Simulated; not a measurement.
**Glassy 76SiO2-24MgO (mol %) (94 atoms): from LDA to hybrid functionals**

Wanted: a ladder of functionals for glassy 76SiO2-24MgO (mol %) (94 atoms) at one geometry.

Calculated with an electronic-structure code; Kohn-Sham DFT, PBE, PAW (set soft_2), plane waves.

## Step 1: Set-up

The cell holds 94 atoms: 26 Si, 8 Mg and 60 O. Its edges and angles: a = 10.793 Å, b = 10.793 Å, c = 10.793 Å, α = 90.0°, β = 90.0°, γ = 90.0°. 94 atoms (26 Si, 8 Mg, 60 O) placed at random at 2.34 g/cm³, melted at 4000 K for 10 ps at fixed volume with the Morse and Coulomb pair potential with partial charges (Pedone, Malavasi, Menziani, Cormack and Segre, J. Phys. Chem. B 110, 11780 (2006)). Quenched from 4000 K to 300 K at 50 K/ps and fixed volume, held 10 ps at zero pressure.

Limits known from the start: The quench rate of 50 K/ps is orders of magnitude faster than experiment, which tends to freeze in extra defects. The starting topology of bonds comes from the classical model, and needn't be the one that DFT or experiment would give. Sampling is at Γ alone, for a cell whose shortest periodic width is 11 Å.

## Step 2: Plane-wave single point

This run is the reference for what follows, at a cutoff of 420 eV.

File input.yaml:

```yaml
crystal:
  lattice:
    - [10.79285, 0.0, 0.0]
    - [0.0, 10.79285, 0.0]
    - [0.0, 0.0, 10.79285]
  atoms:
    - { symbol: Si, position: [0.38818, 0.31951, 0.76094] }
    - { symbol: Si, position: [0.1954, 0.4556, 0.92068] }
    - { symbol: Si, position: [0.16508, 0.11978, 0.77826] }
    - { symbol: Si, position: [0.11286, 0.99338, 0.29121] }
    - { symbol: Si, position: [0.04081, 0.45458, 0.66265] }
    - { symbol: Si, position: [0.87591, 0.18505, 0.83848] }
    - { symbol: Si, position: [0.73254, 0.96965, 0.7749] }
    - { symbol: Si, position: [0.7998, 0.25078, 0.22729] }
    - { symbol: Si, position: [0.06751, 0.34681, 0.16907] }
    - { symbol: Si, position: [0.68176, 0.32538, 0.47582] }
    - { symbol: Si, position: [0.66968, 0.35156, 0.75813] }
    - { symbol: Si, position: [0.30771, 0.28256, 0.31369] }
    - { symbol: Si, position: [0.69582, 0.98962, 0.30051] }
    - { symbol: Si, position: [0.53881, 0.33655, 0.1247] }
    - { symbol: Si, position: [0.1543, 0.85027, 0.65932] }
    - { symbol: Si, position: [0.30063, 0.47794, 0.53017] }
    - { symbol: Si, position: [0.01616, 0.61534, 0.28943] }
    - { symbol: Si, position: [0.22553, 0.98034, 0.03182] }
    - { symbol: Si, position: [0.60533, 0.6399, 0.80494] }
    - { symbol: Si, position: [0.85542, 0.76728, 0.89316] }
    - { symbol: Si, position: [0.53335, 0.62906, 0.07706] }
    - { symbol: Si, position: [0.77949, 0.74884, 0.16206] }
    - { symbol: Si, position: [0.93467, 0.68629, 0.55974] }
    - { symbol: Si, position: [0.13882, 0.72586, 0.90858] }
    - { symbol: Si, position: [0.70503, 0.84993, 0.52028] }
    - { symbol: Si, position: [0.47477, 0.09479, 0.43222] }
    - { symbol: Mg, position: [0.25391, 0.73533, 0.40525] }
    - { symbol: Mg, position: [0.88918, 0.00143, 0.10552] }
    - { symbol: Mg, position: [0.44431, 0.83688, 0.60087] }
    - { symbol: Mg, position: [0.54142, 0.60036, 0.45466] }
    - { symbol: Mg, position: [0.96546, 0.1916, 0.48203] }
    - { symbol: Mg, position: [0.49915, 0.0649, 0.95717] }
    - { symbol: Mg, position: [0.25679, 0.6999, 0.12515] }
    - { symbol: Mg, position: [0.42055, 0.9017, 0.22194] }
    - { symbol: O, position: [0.58539, 0.78916, 0.45402] }
    - { symbol: O, position: [0.54548, 0.01637, 0.31516] }
    - { symbol: O, position: [0.36912, 0.97445, 0.05506] }
    - { symbol: O, position: [0.19948, 0.06072, 0.90948] }
    - { symbol: O, position: [0.26171, 0.81584, 0.56386] }
    - { symbol: O, position: [0.35156, 0.14803, 0.37106] }
    - { symbol: O, position: [0.56926, 0.21553, 0.44918] }
    - { symbol: O, position: [0.52038, 0.47984, 0.0882] }
    - { symbol: O, position: [0.2778, 0.21222, 0.73836] }
    - { symbol: O, position: [0.03999, 0.47226, 0.24095] }
    - { symbol: O, position: [0.16892, 0.83492, 0.01727] }
    - { symbol: O, position: [0.79558, 0.27257, 0.37735] }
    - { symbol: O, position: [0.10395, 0.4423, 0.8042] }
    - { symbol: O, position: [0.85661, 0.88779, 0.81383] }
    - { symbol: O, position: [0.98958, 0.71243, 0.90146] }
    - { symbol: O, position: [0.94362, 0.56798, 0.65565] }
    - { symbol: O, position: [0.37518, 0.41036, 0.64255] }
    - { symbol: O, position: [0.19414, 0.60146, 0.96801] }
    - { symbol: O, position: [0.53003, 0.27377, 0.77594] }
    - { symbol: O, position: [0.99517, 0.63374, 0.43411] }
    - { symbol: O, position: [0.75024, 0.96593, 0.42954] }
    - { symbol: O, position: [0.42961, 0.71659, 0.15384] }
    - { symbol: O, position: [0.68044, 0.32353, 0.17162] }
    - { symbol: O, position: [0.78607, 0.10333, 0.7445] }
    - { symbol: O, position: [0.2861, 0.37028, 0.42958] }
    - { symbol: O, position: [0.23979, 0.90683, 0.31731] }
    - { symbol: O, position: [0.63154, 0.48855, 0.783] }
    - { symbol: O, position: [0.68924, 0.91187, 0.6521] }
    - { symbol: O, position: [0.71477, 0.86376, 0.2252] }
    - { symbol: O, position: [0.65014, 0.46107, 0.42985] }
    - { symbol: O, position: [0.07488, 0.08597, 0.39432] }
    - { symbol: O, position: [0.63147, 0.97259, 0.8843] }
    - { symbol: O, position: [0.83176, 0.81952, 0.03664] }
    - { symbol: O, position: [0.02255, 0.80158, 0.61198] }
    - { symbol: O, position: [0.15122, 0.04148, 0.14611] }
    - { symbol: O, position: [0.67085, 0.66123, 0.12044] }
    - { symbol: O, position: [0.43903, 0.32247, 0.24021] }
    - { symbol: O, position: [0.51548, 0.65683, 0.92951] }
    - { symbol: O, position: [0.12788, 0.38327, 0.03432] }
    - { symbol: O, position: [0.99135, 0.33587, 0.58899] }
    - { symbol: O, position: [0.80814, 0.74914, 0.52899] }
    - { symbol: O, position: [0.79471, 0.31472, 0.83698] }
    - { symbol: O, position: [0.50192, 0.22597, 0.03314] }
    - { symbol: O, position: [0.98302, 0.92574, 0.25747] }
    [... 10 atom lines left out ...]
    - { symbol: O, position: [0.70746, 0.33384, 0.61372] }
    - { symbol: O, position: [0.93775, 0.27089, 0.1808] }
    - { symbol: O, position: [0.15217, 0.99572, 0.69388] }
    - { symbol: O, position: [0.02003, 0.1775, 0.79412] }
    - { symbol: O, position: [0.14884, 0.67604, 0.25794] }
    - { symbol: O, position: [0.54571, 0.69202, 0.68663] }
kpoints:
  mp_grid: { grid: [1, 1, 1] }
hamiltonian:
  xc: pbe
scf:
  occupations: { method: fixed }
output:
  forces: true
  stress: true
  populations: true
  dos:
    method: { smearing: { sigma: 0.08 } }
    de: 0.1
    projected: { site_lists: { Mg: [Mg], O: [O], Si: [Si] } }
  eigenvalues: true
  write_density: true
  write_potential: true
  volumetric_format: npy
```

Launch:

```console
$ dft run input.yaml --threads 4 --pin off --max-ram 8192MiB --backend cpu --events-out ev --progress --plain --runs-dir out
```

Numbers of over 12 decimals in the logs are rounded to 6 here.

Log:

```text
Engine: dft, x86_64-unknown-linux-gnu
Pseudopotentials: kind: paw
Pseudopotential: Si, paw, valence charge 4, recommended cutoff 420 eV (normal), Si.paw
Pseudopotential: Mg, paw, valence charge 10, recommended cutoff 420 eV (normal), Mg.paw
Pseudopotential: O, paw, valence charge 6, recommended cutoff 420 eV (normal), O.paw
[... 5 lines on functional and potentials left out ...]
Crystal: 94 atoms, lattice volume = 1257.212 Å³
Basis set: ecut = 420 eV, 24573 PW (Γ), exchange–correlation on 150×150×150 points (8 copies of the dense FFT grid, shifted against one another)
Bands: 366, of which v1, the nominal top of the filled ones, is band 272 counted from 1 (271 counted from 0)
Symmetry: 1 space group operations
Space group: P1 (ITA 1), of the structure as read, at distance tolerance 1.1e-4 Å
k-points: 1
[... 7 lines on functional and potentials left out ...]
Initial density: superposition of atomic densities (neutral atoms: chi_scale 0, normalization atom), corrected by the library's trained network
Initial wavefunctions: pseudopotential atomic-orbital guess
Functional: x = pbe(κ = 0.804, μ = 0.219515), c = pbe(β = 0.066725)
SCF iter   1: F=—  HF=-66061.473962 eV  |F-HF|=—  |Δ(HF+E_count)|=         —  Δρ=2.28e-3  dr2=1.08e-1  ethr=1.77e-3  ⟨swp⟩=4.0  Hψ=1399  notcnv=0  defer=92
preconditioner: auto → Resta (q_TF=auto, 2.373 Å⁻¹)  ε∞=3.1  [insulator: Δε(μ)=2.490 eV  Ē_g=15.914 eV  n_scr=256 (ndim 8)  ℏωp=22.9 eV  f_vac=0.155  ε∞_Penn≈3.1]
SCF iter   2: F=—  HF=-66061.464381 eV  |F-HF|=—  |Δ(HF+E_count)|=   9.58e-3  Δρ=1.21e-3  dr2=2.80e-2  ethr=1.98e-5  ⟨swp⟩=2.0  Hψ=684  notcnv=0  defer=92
SCF iter   3: F=—  HF=-66061.464664 eV  |F-HF|=—  |Δ(HF+E_count)|=   2.83e-4  Δρ=5.84e-4  dr2=7.47e-3  ethr=5.14e-6  ⟨swp⟩=2.0  Hψ=468  notcnv=0  defer=92
SCF iter   4: F=—  HF=-66061.463933 eV  |F-HF|=—  |Δ(HF+E_count)|=   7.31e-4  Δρ=2.02e-4  dr2=6.26e-4  ethr=1.37e-6  ⟨swp⟩=2.0  Hψ=468  notcnv=0  defer=92
SCF iter   5: F=—  HF=-66061.464034 eV  |F-HF|=—  |Δ(HF+E_count)|=   1.01e-4  Δρ=1.19e-4  dr2=1.53e-4  ethr=1.15e-7  ⟨swp⟩=2.0  Hψ=550  notcnv=0  defer=92
SCF iter   6: F=—  HF=-66061.464069 eV  |F-HF|=—  |Δ(HF+E_count)|=   3.51e-5  Δρ=3.83e-5  dr2=1.57e-5  ethr=2.80e-8  ⟨swp⟩=2.0  Hψ=481  notcnv=0  defer=89
SCF iter   7: F=—  HF=-66061.462347 eV  |F-HF|=—  |Δ(HF+E_count)|=   1.72e-3  Δρ=1.46e-5  dr2=2.61e-6  ethr=2.88e-9  ⟨swp⟩=2.0  Hψ=637  notcnv=0  defer=89
SCF iter   8: F=—  HF=-66061.462350 eV  |F-HF|=—  |Δ(HF+E_count)|=   2.26e-6  Δρ=6.90e-6  dr2=5.36e-7  ethr=4.80e-10  ⟨swp⟩=2.0  Hψ=517  notcnv=0  defer=89
SCF iter   9: F=-66061.462350 eV  HF=-66061.462350 eV  |F-HF|=2.72e-8  |Δ(HF+E_count)|=   1.80e-7  Δρ=2.49e-6  dr2=7.59e-8  ethr=1.84e-11  ⟨swp⟩=19.0  Hψ=3621  notcnv=0
SCF 1 converged in 9 iterations: F = -66061.462350 eV  dr2 = 7.59e-8
  greatest PAW one-centre occupation: 1.000 electrons in one spin orbital (limit 2), on the Mg atom at site 31 (counted from 0), in its partial waves of l = 1
SCF converged after 9 iterations
Free energy (F): -66061.462350 eV
Harris-Foulkes:  -66061.462350 eV  (|F-HF|=2.72e-8)
Internal energy: -66061.462350 eV  (E = F + TS)
E sigma→0 (E₀):  -66061.462350 eV
Fermi energy:    4.526184 eV
--- Per-component energies (eV) ---
  E_band       = -4881.695727
  E_kinetic    = 12496.661897
  E_local      = -45986.808471  (includes V_loc(G=0)·N_el)
  E_nonlocal   = 4273.701993
  E_hartree    = 17034.052381
  E_xc         = -6143.019338
  E_vxc        = -7229.543236  (∫ρ·V_xc dr)
  E_paw        = -25218.887848  (= ΣΔE_a)
  E_vpaw       = -2503.961750  (= ΣTr[D̂ρ^β])
  E_aug_tail   = 0.153846  (compensation charges beyond the density's cutoff)
  E_ewald      = -22517.316811
  E_smearing   = -0.000000  (= −TS)
  E_closure    = 0.000000  (closes the sum)
  Σ components = -66061.462350   (vs F -66061.462350, Δ=0.00e0)
--- Forces (eV/Å), atoms counted from 1 ---
  atom   1  Si    -1.61538973     0.50531458    -0.88054880
  atom   2  Si    -1.02295872    -2.39345018    -1.03746869
  atom   3  Si    -2.08570691     0.39978693    -0.01672653
  atom   4  Si    -0.27002486    -2.20151687    -1.59955467
  atom   5  Si     2.53852576    -1.04975808    -1.15876639
  atom   6  Si    -0.35220344    -1.30729119     0.33824076
  atom   7  Si     0.43711191     0.67246534     3.83287313
  atom   8  Si    -2.95438027     0.16799109     0.45274897
  atom   9  Si     1.79951355     0.56673800    -0.05446203
  atom  10  Si    -3.25201402    -0.84187939    -4.93497694
  atom  11  Si    -0.30793621    -1.71667479    -0.35007061
  atom  12  Si     4.88947485    -0.42579160     0.84826425
  atom  13  Si    -0.91498806     1.23844014    -1.42576000
  atom  14  Si    -2.26058946    -2.03455300     0.60412106
[...]
atom  93  O      0.63272216     0.08187905     0.51617750
  atom  94  O     -1.82858631     1.45356554    -2.42676583
  max |Σ_I F_I| component: 2.13e-4 eV/Å
--- Stress (GPa, compression-positive) ---
        0.142906       0.813768       1.283433
        0.813770       2.942586      -0.747456
        1.283430      -0.747458       7.184972
  P = ⅓ Tr σ = 3.4235 GPa (34.235 kbar)
--- Band table (eV) ---
  k-point 0: bands = ["-71.5624", "-71.1497", "-70.7571", "-70.4783", [... 350 levels ...], "13.6404", "13.6821", "13.7111", "13.7399", "13.7722", "13.8234", "13.8789", "13.9268", "13.9867", "14.0155", "14.0653", "14.1207"]
--- Löwdin populations: 94 sites ---
  site symbol       q [e]
     0     Si      2.2248
     1     Si      2.2120
     2     Si      2.2298
[...]
93      O      6.9980
  spilling = 0.012155 (of n_electrons = 544.000000)
```

Run time: 9.6 s. Hardware: 4 threads of Intel Xeon 6975P-C (Granite Rapids), shared host; peak memory 1.6 GiB.

The run gave:

```
free energy                                      : -66061.4623 eV
free energy per atom                             : -702.7815 eV/atom
SCF cycles                                       : 9
pressure                                         : 3.423 GPa
r.m.s. force component                           : 1.265 eV/Å
longest force                                    : 5.97 eV/Å
Fermi energy                                     : 4.526 eV
gap (highest filled to lowest empty level) : 2.259 eV
spilling of the projection                       : 0.01215
```

The r.m.s. force component of 1.3 eV/Å and the pressure of 3.4 GPa set the scale for the differences below.

[end of part 1 of 4]

[Logs are printed without paths, hosts, clocks, repeated set-up lines and the standing remarks that a program may print on its own settings, such as how far it seeks lower states.]

[Hosts, paths, dates, database ids (printed as entryN), source tags and the programs' standing remarks are cut or masked in the printed files.]
